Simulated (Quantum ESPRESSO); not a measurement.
The phonon branches computed for SiC (Moissanite 3C), space group F-43m.

Method: DFT LDA, scalar-relativistic, plane waves, PseudoDojo norm-conserving pseudopotentials (Quantum ESPRESSO 7.5). Settings: cutoff 82 Ry, 12×12×12 k-mesh, fixed occupations, 4×4×4 q-mesh, acoustic sum rule “simple”.

Matdyn.x, sum rule simple. The phonon branches at the labelled points (cm⁻¹):

```tsv
point	branch 1	branch 2	branch 3	branch 4	branch 5	branch 6
Γ	0	0	0	798	798	974
halfway	276	276	402	783	783	930
X	366	366	635	769	769	831
halfway	364	396	615	764	767	842
U	353	447	569	760	764	862
jump to K	353	447	569	760	764	862
halfway	230	323	420	776	796	906
Γ	0	0	0	798	798	974
halfway	197	197	406	785	785	926
L	260	260	616	773	773	842
halfway	328	391	562	767	772	862
W	403	464	538	744	780	861
halfway	384	405	598	754	774	848
X	366	366	635	769	769	831
```

The phonon branches as a text plot (rows in cm⁻¹):

```
    954 |******                   **********
    913 |      ***              **          ***
    872 |         **     *******               **    ********
    832 |           *****                        ****        ****
    791 |**********          **********************************
    751 |          *************                     ************
    710 |
    670 |
    629 |           ****                         **            **
    588 |          *    **                      *  ***       **
    548 |         *       **                   *      *******
    507 |        *          ***               *
    467 |       *         ***  *             *          ****
    426 |               **   *  *           *          *    **
    386 |      *     ***      *  *                    * *********
    345 |     *  ****  ******  *           *         ***
    304 |       *            ** * *       *         **
    264 |    * *               * * *           ******
    223 |   * *                 * *      *   **
    183 |    *                   * **      **
    142 |  **                     *     * *
    101 |  *                       ****  *
     61 | *                         *** *
     20 |*                           ***
         Γ           X  U|K            Γ         L        W     X
```

Read off the main features.

With 2 atoms in the cell there are 6 branches, three of them acoustic and zero at Γ. The masses differ by a factor of 2.3 (Si against C): the 3 top branches, three for each C, split off, and on this path no mode lies between 635 and 744 cm⁻¹. The highest branch reaches 974 cm⁻¹ on this path, at Γ. No branch goes imaginary on this path.

Measured cost of this study's runs, whether or not they are used above (LDA, SiC, 2 atoms, k-mesh 12×12×12, cutoff 82 Ry), on shared hosts:

| program | run | q-mesh | hardware | wall time |
| --- | --- | --- | --- | --- |
| Quantum ESPRESSO's pw.x | SCF | – | 4 MPI ranks of AMD EPYC 7R43 (Zen 3) | 7.8 s |
| Quantum ESPRESSO's ph.x | phonons by linear response | 4×4×4 | 4 MPI ranks of AMD EPYC 7R43 (Zen 3) | 30 min |
| Quantum ESPRESSO's matdyn.x | phonon dispersion | 4×4×4 | 1 thread of AMD EPYC 7R43 (Zen 3) | 0.75 s |

Each time is that of one step. Some steps read the files of earlier runs, which need not all be listed here.

[Host names and launcher messages were left out of these logs when they were recorded.]

[Logs are printed without paths, hosts, clocks, repeated set-up lines and the standing remarks that a program may print on its own settings, such as how far it seeks lower states.]

[Hosts, paths, dates, database ids (printed as entryN), source tags and the programs' standing remarks are cut or masked in the printed files.]
